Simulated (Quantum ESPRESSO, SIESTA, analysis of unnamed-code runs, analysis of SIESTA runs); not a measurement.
# V_Ca in CaF2 (Fm-3m): how far do the levels depend on the basis and the k-points? (SIESTA), part 3 of 3

Question: at which Fermi levels does V_Ca in CaF2 (Fm-3m) change its charge, and how much of the answer depends on the basis and the k-points? The model is a cell of 81 host atoms with 1 Ca taken out.

SIESTA 5.4.2; SIESTA numerical-orbital DFT, PBEsol, DZP basis, PseudoDojo 0.4.1 potentials converted to PSML; charged supercells in a uniform background, point-charge correction with alignment at far sites.

So far. Step 2 (Band edges): The gap at this level is 6.52 eV.

## (3) Relaxing each charge state (continued)

Level of this step: SIESTA numerical-orbital DFT, PBEsol, DZP basis, PseudoDojo 0.4.1 potentials converted to PSML; relaxation of all atoms of a defect supercell (SIESTA).

Electrostatic potential energy in the ac plane at fractional y = 0.333, through the centre, with atoms of Ca within 0.45 Å of it. With pseudopotentials it is smooth inside the atoms' cores, unlike the true potential.

Values in eV, 13 rows by 16 columns, each cell a mean:
```
 -77  -24   -5   -4  -18  -72  -43   -8   -4   -9  -55  -64  -13   -4   -6  -34
  -9   -9   -5   -4   -4   -7   -9   -5   -2   -3   -5   -9   -7   -4   -5   -5
  -5   -5   -4   -5   -8   -6   -4   -2    0    0    0   -1   -3   -4   -6   -8
 -39   -8   -4   -9  -42  -57  -12   -3    0    0    0    0   -1   -4  -15  -58
-103  -24   -5   -5  -34 -106  -47   -7   -1    0    0    0    0   -1   -8  -60
 -18  -13   -5   -5   -6  -15  -16   -7   -3   -1    0    0    0   -1   -4   -8
  -4   -4   -4   -4   -5   -4   -4   -4   -4   -5   -3   -1   -1   -2   -4   -5
 -17   -5   -4   -8  -26  -26   -7   -4   -6  -18  -31  -11   -4   -4  -12  -31
-101  -19   -4   -7  -49 -117  -39   -6   -5  -23 -110  -71  -10   -4  -12  -82
 -42  -20   -6   -4   -9  -35  -29   -8   -4   -6  -25  -38  -12   -4   -5  -15
  -5   -6   -4   -4   -4   -4   -6   -4   -4   -4   -4   -5   -5   -3   -4   -4
  -8   -5   -4   -7  -14  -11   -5   -4   -5  -12  -13   -6   -5   -4   -9  -15
 -72  -12   -4   -8  -53  -94  -24   -5   -5  -27  -98  -46   -7   -4  -15  -81
```
Columns run along a (11.7 Å; values clipped at the 3rd and 97th percentile), rows up along c (11.7 Å). Atoms in or near the plane, at fractional coordinates: Ca at (0.00, 0.00), Ca at (0.00, 0.33), Ca at (0.00, 0.67), Ca at (0.33, 0.00), Ca at (0.33, 0.33), Ca at (0.33, 0.67), Ca at (0.67, 0.00), Ca at (0.67, 0.33).

The states that were run, at one point at (¼, ¼, ¼), on 1 MPI rank of Arm Neoverse V1, shared host:

| charge | moment (μB) | outcome | structures computed | largest displacement of a host atom from its site (Å) | lowest empty less highest filled level (eV) |
| --- | --- | --- | --- | --- | --- |
| −2 | 0 | converged | 8 | 0.30 | 6.15 |
| 0 | 0 | converged | 8 | 0.20 | 0.06 |
| 0 | 2 | converged | 8 | 0.19 | 0.00 |
| −1 | 1 | converged | 8 | 0.23 | 0.10 |
| +1 | 1 | converged | 7 | 0.16 | -0.02 |
| +1 | 3 | converged | 7 | 0.15 | 0.00 |

At charge 0 (moment 2 μB), +1 (moment 1 μB) and +1 (moment 3 μB) filled and empty levels, counted over both spins and all k-points, touch or overlap: the last carrier shares a level or a band, or the held moment keeps an electron of one spin above an empty level of the other.

Against the host's sites the lattice moves most at charge −2 (0.30 Å); the smallest move among the states is 0.15 Å.

## (4) Corrections and levels

A charged cell interacts with its images and the background. The point-charge term, screened by the static dielectric constant, takes that out, and the potential far from the defect is aligned with the host's.

By state, in eV; the first energy still holds the atoms taken out or put in:

| charge | moment (μB) | energy over the host, electrons at the valence top | point-charge term | potential shift at far sites | its spread | correction |
| --- | --- | --- | --- | --- | --- | --- |
| −2 | 0 | 1064.67 | 0.987 | 0.000 | 0.066 | 0.987 |
| −1 | 1 | 1064.20 | 0.247 | -0.015 | 0.033 | 0.262 |
| 0 | 0 | 1064.18 | 0.000 | - | - | 0.000 |
| 0 | 2 | 1064.06 | 0.000 | - | - | 0.000 |
| +1 | 1 | 1064.14 | 0.247 | -0.114 | 0.041 | 0.133 |
| +1 | 3 | 1064.08 | 0.247 | -0.108 | 0.038 | 0.139 |

Potentials at atomic sites for charge −2, some of the atoms; distances and the model charge refer to the site on which the defect was built:

| atom | distance from that site (Å) | potential less the host's (eV) | point-charge model (eV) |
| --- | --- | --- | --- |
| F71 | 2.668 | 0.902 | 0.395 |
| Ca52 | 3.859 | 0.103 | 0.036 |
| Ca7 | 3.865 | 0.101 | 0.035 |
| F53 | 4.618 | -0.036 | -0.079 |
| F9 | 4.621 | -0.033 | -0.079 |
| F30 | 4.624 | -0.035 | -0.079 |
| Ca22 | 5.527 | -0.148 | -0.167 |
| F2 | 6.004 | -0.052 | -0.138 |
| Ca10 | 6.746 | -0.227 | -0.167 |
| F3 | 7.162 | -0.251 | -0.204 |

Over the charge states the far sites scatter by a standard deviation of up to 0.07 eV about the model once its mean shift is taken off, which is the uncertainty of the alignment.

So at this level: (+1/0) at -0.16 eV (-0.02 without the correction), (0/−1) at 0.40 eV (0.14 without the correction) and (−1/−2) at 1.20 eV (0.47 without the correction), in a gap of 6.52 eV. (+1/0) lies outside the gap, so the charge beyond is not the lowest at any Fermi level in the gap, within the error of the correction.

## (5) SIESTA, PBEsol, DZP, energy shift 0.005 Ry, with orbitals at the vacancy, 2×2×2

The k-points change from one point at (¼, ¼, ¼) to 2×2×2 shifted by half a step on the same structures. A defect state disperses through its periodic images, and a carrier in a host band fills it differently at other k-points; both move the energies of the states that hold these electrons.

Input file defect.fdf:

```
SystemName                      Ca13F27
SystemLabel                     defect
NumberOfSpecies                 3
NumberOfAtoms                   81
%block ChemicalSpeciesLabel
  1   20 Ca
  2    9 F
  3  -20 Ca_ghost
%endblock ChemicalSpeciesLabel
LatticeConstant                 1.0 Ang
%block LatticeVectors
     0.000474000     8.266131000     8.266131000
     8.266131000     0.000474000     8.266131000
     8.266131000     8.266131000     0.000474000
%endblock LatticeVectors
AtomicCoordinatesFormat         Fractional
%block AtomicCoordinatesAndAtomicSpecies
     0.001069166    -0.001133684     0.000660003  1
     0.250475217     0.249536514     0.250060247  2
     0.084006157     0.080629777     0.083956918  2
[... 29 atom lines left out ...]
     0.416729399     0.083151076     0.416686692  2
[... 2 atom lines left out ...]
     0.412927785     0.079681922     0.754508133  2
[... 5 atom lines left out ...]
     0.412635670     0.421457110     0.413104356  2
[... 3 atom lines left out ...]
     0.332683935     0.667264719     0.000900872  1
[... 17 atom lines left out ...]
     0.666761903     0.333292464    -0.002969977  1
[... 7 atom lines left out ...]
     0.665624715     0.667130826     0.000232115  1
[... 8 atom lines left out ...]
     0.666666667     0.333333333     0.666666667  3
%endblock AtomicCoordinatesAndAtomicSpecies
%block kgrid.MonkhorstPack
    2   0   0  0.50
    0   2   0  0.50
    0   0   2  0.50
%endblock kgrid.MonkhorstPack
XC.Functional                   GGA
XC.Authors                      PBEsol
PAO.BasisSize                   DZP
PAO.EnergyShift                 0.005 Ry
Mesh.Cutoff                     300 Ry
NetCharge                       -2.0
OccupationFunction              FD
ElectronicTemperature           0.01 eV
MaxSCFIterations                150
SCF.MustConverge                true
SCF.Mixer.Method                Pulay
SCF.Mixer.Weight                0.2
SCF.Mixer.History               10
SCF.DM.Tolerance                1.0e-4
SCF.H.Tolerance                 1.0e-3 eV
WriteForces                     true
Charge.Mulliken                 end
SaveRho                         true
SaveElectrostaticPotential      true
Charge.Hirshfeld                end
Charge.Voronoi                  end
```

Run with:

```console
OMP_NUM_THREADS=1 siesta defect.fdf > defect.out
```

Output:

```text
Version         : 5.4.2

                           ***********************
                           *  WELCOME TO SIESTA  *
                           ***********************

[...]
reinit: Reading from file defect.fdf

reinit: -----------------------------------------------------------------------
reinit: System Name: Ca13F27
reinit: -----------------------------------------------------------------------
reinit: System Label: defect
reinit: -----------------------------------------------------------------------

initatom: Reading input for the pseudopotentials and atomic orbitals ----------
Species number:   1 Atomic number:   20 Label: Ca
Species number:   2 Atomic number:    9 Label: F
Species number:   3 Atomic number:  -20 Label: Ca_ghost (floating PAOs)

[... pseudopotential checks and orbital generation ...]

prinput: Basis input

PAO.BasisType split

%block ChemicalSpeciesLabel
    1   20 Ca                      # Species index, atomic number, species label
    2    9 F                       # Species index, atomic number, species label
    3  -20 Ca_ghost                # Species index, atomic number, species label
%endblock ChemicalSpeciesLabel

%block PAO.Basis                 # Define Basis set
# WARNING: This information might be incomplete!
Ca                    4                    # Species label, number of l-shells
 n=3   0   1                         # n, l, Nzeta
   3.400
   1.000
 n=4   0   2                         # n, l, Nzeta
   9.113      6.702
   1.000      1.000
 n=3   1   1                         # n, l, Nzeta
   3.897
[...]
F                     2                    # Species label, number of l-shells
[...]
3.462      2.100
[...]
2    0.003015   -0.004328   -0.001904
     3   -0.006697    0.019945    0.004893
[...]
80    0.001470    0.017147    0.007433
    81   -0.000702    0.001944    0.000275
   Tot   -0.004812   -0.071793   -0.001865
   Max    0.033132
   Res    0.010434    sqrt( Sum f_i^2 / 3N )
   Max    0.033132    constrained
[...]
Stress tensor Voigt[x,y,z,yz,xz,xy] (kbar):        0.46        0.31        0.38       -0.09       -0.13       -0.13
(Free)E + p*V (eV/cell)   -63575.1907
Target enthalpy (eV/cell)   -63574.9205
[...]
siesta: Final energy (eV):
siesta:  Band Struct. =  -13506.461065
siesta:       Kinetic =   33256.492475
siesta:       Hartree =   17303.233220
siesta:         Exch. =  -12301.452099
siesta:         Corr. =    -898.988960
siesta:   Exch.-corr. =  -13200.441059
siesta:  Ion-electron =  -67324.390593
siesta:       Ion-ion =  -33609.814557
siesta:         Total =  -63574.920514
siesta:         Fermi =      -4.216782
[...]
siesta: Stress tensor (static) (eV/Ang**3):
siesta:     0.000290   -0.000079   -0.000083
siesta:    -0.000079    0.000191   -0.000055
siesta:    -0.000083   -0.000055    0.000237
[...]
siesta: Cell volume =       1129.534472 Ang**3
[...]
siesta: Pressure (static):
siesta:                Solid            Molecule  Units
siesta:          -0.00000261         -0.00000432  Ry/Bohr**3
siesta:          -0.00023921         -0.00039656  eV/Ang**3
siesta:          -0.38326368         -0.63536344  kBar
[...]
mulliken: Qtot =      640.000

Mulliken Atomic Populations:
Atom #   charge [q] valence [e]  Species
     1     1.290388    8.709612  Ca
     2    -0.644581    7.644581  F
     3    -0.657577    7.657577  F
     4     1.290668    8.709332  Ca
     5    -0.644714    7.644714  F
[...]
7     1.285719    8.714281  Ca
[...]
75     1.286031    8.713969  Ca
[...]
78     1.285697    8.714303  Ca
    79    -0.655343    7.655343  F
    80    -0.644372    7.644372  F
    81     9.700832    0.299168  Ca_ghost
 Total     8.000000

[...]
Job completed
```

On the kept structures the largest force at this level is 0.05 eV/Å, so they are close to rest here too.

At charge 0 (moment 2 μB), +1 (moment 1 μB) and +1 (moment 3 μB) filled and empty levels, counted over both spins and all k-points, touch or overlap: the last carrier shares a level or a band, or the held moment keeps an electron of one spin above an empty level of the other.

By state, in eV; the first energy still holds the atoms taken out or put in:

| charge | moment (μB) | energy over the host, electrons at the valence top | point-charge term | potential shift at far sites | its spread | correction |
| --- | --- | --- | --- | --- | --- | --- |
| −2 | 0 | 1064.68 | 0.987 | -0.001 | 0.066 | 0.989 |
| −1 | 1 | 1064.19 | 0.247 | -0.019 | 0.034 | 0.265 |
| 0 | 0 | 1064.14 | 0.000 | - | - | 0.000 |
| 0 | 2 | 1064.05 | 0.000 | - | - | 0.000 |
| +1 | 1 | 1064.12 | 0.247 | -0.118 | 0.041 | 0.129 |
| +1 | 3 | 1064.08 | 0.247 | -0.112 | 0.037 | 0.135 |

Against the first level the gap goes from 6.52 to 6.52 eV, and the level that moves most, (−1/−2), from 1.20 to 1.20 eV. Both gaps come from the dense mesh of the unit cell, so this step does not test the gap.

## (6) SIESTA, PBEsol, DZP, energy shift 0.02 Ry, with orbitals at the vacancy, k = ¼

The orbitals' energy shift goes from 0.005 to 0.02 Ry on the same structures. A larger shift confines the orbitals more: the run is cheaper, and the tails that carry anions and vacancy electrons are cut.

Edit defect.fdf of step 5 so:

```diff
@@ -36,5 +36,5 @@
 %block kgrid.MonkhorstPack
-    2   0   0  0.50
-    0   2   0  0.50
-    0   0   2  0.50
+    1   0   0  0.25
+    0   1   0  0.25
+    0   0   1  0.25
 %endblock kgrid.MonkhorstPack
@@ -43,3 +43,3 @@
 PAO.BasisSize                   DZP
-PAO.EnergyShift                 0.005 Ry
+PAO.EnergyShift                 0.02 Ry
 Mesh.Cutoff                     300 Ry
```

Output:

```text
Version         : 5.4.2

                           ***********************
                           *  WELCOME TO SIESTA  *
                           ***********************

[...]
reinit: Reading from file defect.fdf

reinit: -----------------------------------------------------------------------
reinit: System Name: Ca13F27
reinit: -----------------------------------------------------------------------
reinit: System Label: defect
reinit: -----------------------------------------------------------------------

initatom: Reading input for the pseudopotentials and atomic orbitals ----------
Species number:   1 Atomic number:   20 Label: Ca
Species number:   2 Atomic number:    9 Label: F
Species number:   3 Atomic number:  -20 Label: Ca_ghost (floating PAOs)

[... pseudopotential checks and orbital generation ...]

prinput: Basis input

PAO.BasisType split

%block ChemicalSpeciesLabel
    1   20 Ca                      # Species index, atomic number, species label
    2    9 F                       # Species index, atomic number, species label
    3  -20 Ca_ghost                # Species index, atomic number, species label
%endblock ChemicalSpeciesLabel

%block PAO.Basis                 # Define Basis set
# WARNING: This information might be incomplete!
Ca                    4                    # Species label, number of l-shells
 n=3   0   1                         # n, l, Nzeta
   2.985
   1.000
 n=4   0   2                         # n, l, Nzeta
   7.641      5.978
   1.000      1.000
 n=3   1   1                         # n, l, Nzeta
   3.360
[...]
F                     2                    # Species label, number of l-shells
[...]
2.973      1.993
[...]
(Free)E + p*V (eV/cell)   -63557.7628
Target enthalpy (eV/cell)   -63493.6842
[...]
siesta: Final energy (eV):
siesta:  Band Struct. =  -12466.960906
siesta:       Kinetic =   33513.811075
siesta:       Hartree =   17484.200340
siesta:         Exch. =  -12343.653662
siesta:         Corr. =    -898.955265
siesta:   Exch.-corr. =  -13242.608927
siesta:  Ion-electron =  -66850.012204
siesta:       Ion-ion =  -34399.074446
siesta:         Total =  -63493.684161
siesta:         Fermi =      -2.701360
[...]
siesta: Atomic forces (eV/Ang):
siesta:      1    0.012254   -0.022093   -0.000251
siesta:      2   -0.001117    0.004744   -0.006461
siesta:      3   -0.002701    0.027914    0.007635
[...]
siesta:     80    0.006391    0.031480    0.010486
siesta:     81   -0.000924    0.003266    0.000542
siesta: ----------------------------------------
siesta:    Tot    0.000419    0.013770   -0.007170
[...]
siesta: Stress tensor (static) (eV/Ang**3):
siesta:     0.056725    0.001021    0.001035
siesta:     0.001021    0.056777    0.001072
siesta:     0.001035    0.001072    0.056688
[...]
siesta: Cell volume =       1129.534472 Ang**3
[...]
siesta: Pressure (static):
siesta:                Solid            Molecule  Units
siesta:          -0.00061787         -0.00062671  Ry/Bohr**3
siesta:          -0.05673013         -0.05754167  eV/Ang**3
siesta:         -90.89168963        -92.19192371  kBar
[...]
mulliken: Qtot =      640.000

Mulliken Atomic Populations:
Atom #   charge [q] valence [e]  Species
     1     0.714657    9.285343  Ca
     2    -0.360797    7.360797  F
     3    -0.376007    7.376007  F
     4     0.714815    9.285185  Ca
     5    -0.360948    7.360948  F
[...]
7     0.728833    9.271167  Ca
[...]
75     0.728477    9.271523  Ca
[...]
78     0.729981    9.270019  Ca
    79    -0.372408    7.372408  F
    80    -0.360548    7.360548  F
    81     9.223987    0.776013  Ca_ghost
 Total     8.000000

[...]
Job completed
```

On the kept structures the largest force at this level is 0.12 eV/Å, so they are close to rest here too.

At charge 0 (moment 2 μB), +1 (moment 1 μB) and +1 (moment 3 μB) filled and empty levels, counted over both spins and all k-points, touch or overlap: the last carrier shares a level or a band, or the held moment keeps an electron of one spin above an empty level of the other.

The kept cell is not at rest at this level: the host stands at -9 GPa, against -0.2 GPa at the first level, which bears on gap and formation energies.

By state, in eV; the first energy still holds the atoms taken out or put in:

| charge | moment (μB) | energy over the host, electrons at the valence top | point-charge term | potential shift at far sites | its spread | correction |
| --- | --- | --- | --- | --- | --- | --- |
| −2 | 0 | 1062.65 | 0.987 | -0.060 | 0.067 | 1.108 |
| −1 | 1 | 1062.16 | 0.247 | -0.067 | 0.032 | 0.314 |
| 0 | 0 | 1062.14 | 0.000 | - | - | 0.000 |
| 0 | 2 | 1061.99 | 0.000 | - | - | 0.000 |
| +1 | 1 | 1062.05 | 0.247 | -0.152 | 0.042 | 0.095 |
| +1 | 3 | 1062.00 | 0.247 | -0.141 | 0.042 | 0.106 |

Against the first level the gap goes from 6.52 to 6.26 eV, and the level that moves most, (0/−1), from 0.40 to 0.49 eV; counted from the conduction bottom it moves by 0.35 eV, so it follows the valence band more closely, by this count alone (no common zero is set between the two levels of method).

## (7) Side by side

Gap and levels in eV, each above its own valence top:

| level of method | gap | (+1/0) | (0/−1) | (−1/−2) | runs |
| --- | --- | --- | --- | --- | --- |
| SIESTA, PBEsol, DZP, energy shift 0.005 Ry, with orbitals at the vacancy, k = ¼ | 6.52 | -0.16 | 0.40 | 1.20 | relaxations |
| SIESTA, PBEsol, DZP, energy shift 0.005 Ry, with orbitals at the vacancy, 2×2×2 | 6.52 | -0.16 | 0.41 | 1.20 | single points |
| SIESTA, PBEsol, DZP, energy shift 0.02 Ry, with orbitals at the vacancy, k = ¼ | 6.26 | -0.11 | 0.49 | 1.28 | single points |

Values below zero or above the gap of their row lie outside the gap.

## (8) Results

```
gap of the host (SIESTA, PBEsol)                                                                                                             : 6.52 eV
largest shift of a level that keeps clear of the band edges, SIESTA, PBEsol, DZP, energy shift 0.005 Ry, with orbitals at the vacancy, 2×2×2 : 0.01 eV
largest shift of a level that keeps clear of the band edges, SIESTA, PBEsol, DZP, energy shift 0.02 Ry, with orbitals at the vacancy, k = ¼  : 0.09 eV
level (0/minus 1), SIESTA, PBEsol, DZP, energy shift 0.005 Ry, with orbitals at the vacancy, k = ¼                                           : 0.40 eV above the valence top
level (minus 1/minus 2), SIESTA, PBEsol, DZP, energy shift 0.005 Ry, with orbitals at the vacancy, k = ¼                                     : 1.20 eV above the valence top
level (0/minus 1), SIESTA, PBEsol, DZP, energy shift 0.005 Ry, with orbitals at the vacancy, 2×2×2                                           : 0.41 eV above the valence top
level (minus 1/minus 2), SIESTA, PBEsol, DZP, energy shift 0.005 Ry, with orbitals at the vacancy, 2×2×2                                     : 1.20 eV above the valence top
```

**Reading.** At the level trusted most (SIESTA, PBEsol, DZP, energy shift 0.005 Ry, with orbitals at the vacancy, 2×2×2) the charge changes at 0.41 eV (0/−1) and 1.20 eV (−1/−2) above the valence top, in a gap of 6.52 eV. Going to PBEsol, DZP, energy shift 0.005 Ry, with orbitals at the vacancy, 2×2×2 moves the levels that keep clear of the band edges by at most 0.01 eV. Going to PBEsol, DZP, energy shift 0.02 Ry, with orbitals at the vacancy, k = ¼ moves the levels that keep clear of the band edges by at most 0.09 eV. (+1/0) reaches a band edge before or after the correction; the carrier may then sit in a band, where the point-charge correction doesn't apply and the value depends on how these k-points fill the band, which is not corrected here. Formation energies are not given at the first level: a reference phase is missing there, or was set aside because this basis describes it badly (a cell off by over 15 % in volume, or a metal left under stress). Only the charges −2, −1, 0 and +1 were placed; others may be stable too. SIESTA's default basis gives Ca no d functions, which their compounds' conduction bands and lattices need. Keep in mind: PBEsol makes the gap too small and tends to spread out bound carriers.

[Logs are printed without paths, hosts, clocks, repeated set-up lines and the standing remarks that a program may print on its own settings, such as how far it seeks lower states.]

[Hosts, paths, dates, database ids (printed as entryN), source tags and the programs' standing remarks are cut or masked in the printed files.]

[For some hosts the program warned that the k-mesh of the response run may be too coarse for force constants and the static dielectric constant; such warnings are not shown here.]

[Charge tables in the logs are Mulliken or Hirshfeld populations, whose sizes and signs can differ; where basis functions stand at a vacancy, SIESTA counts their charge against the missing atom's valence.]

[In relaxation paths of CP2K, step 0 can be the structure after the first move, since the trajectory file begins there, and the last row can be the final structure solved once more.]

[This study's Quantum ESPRESSO runs used version 7.5.]
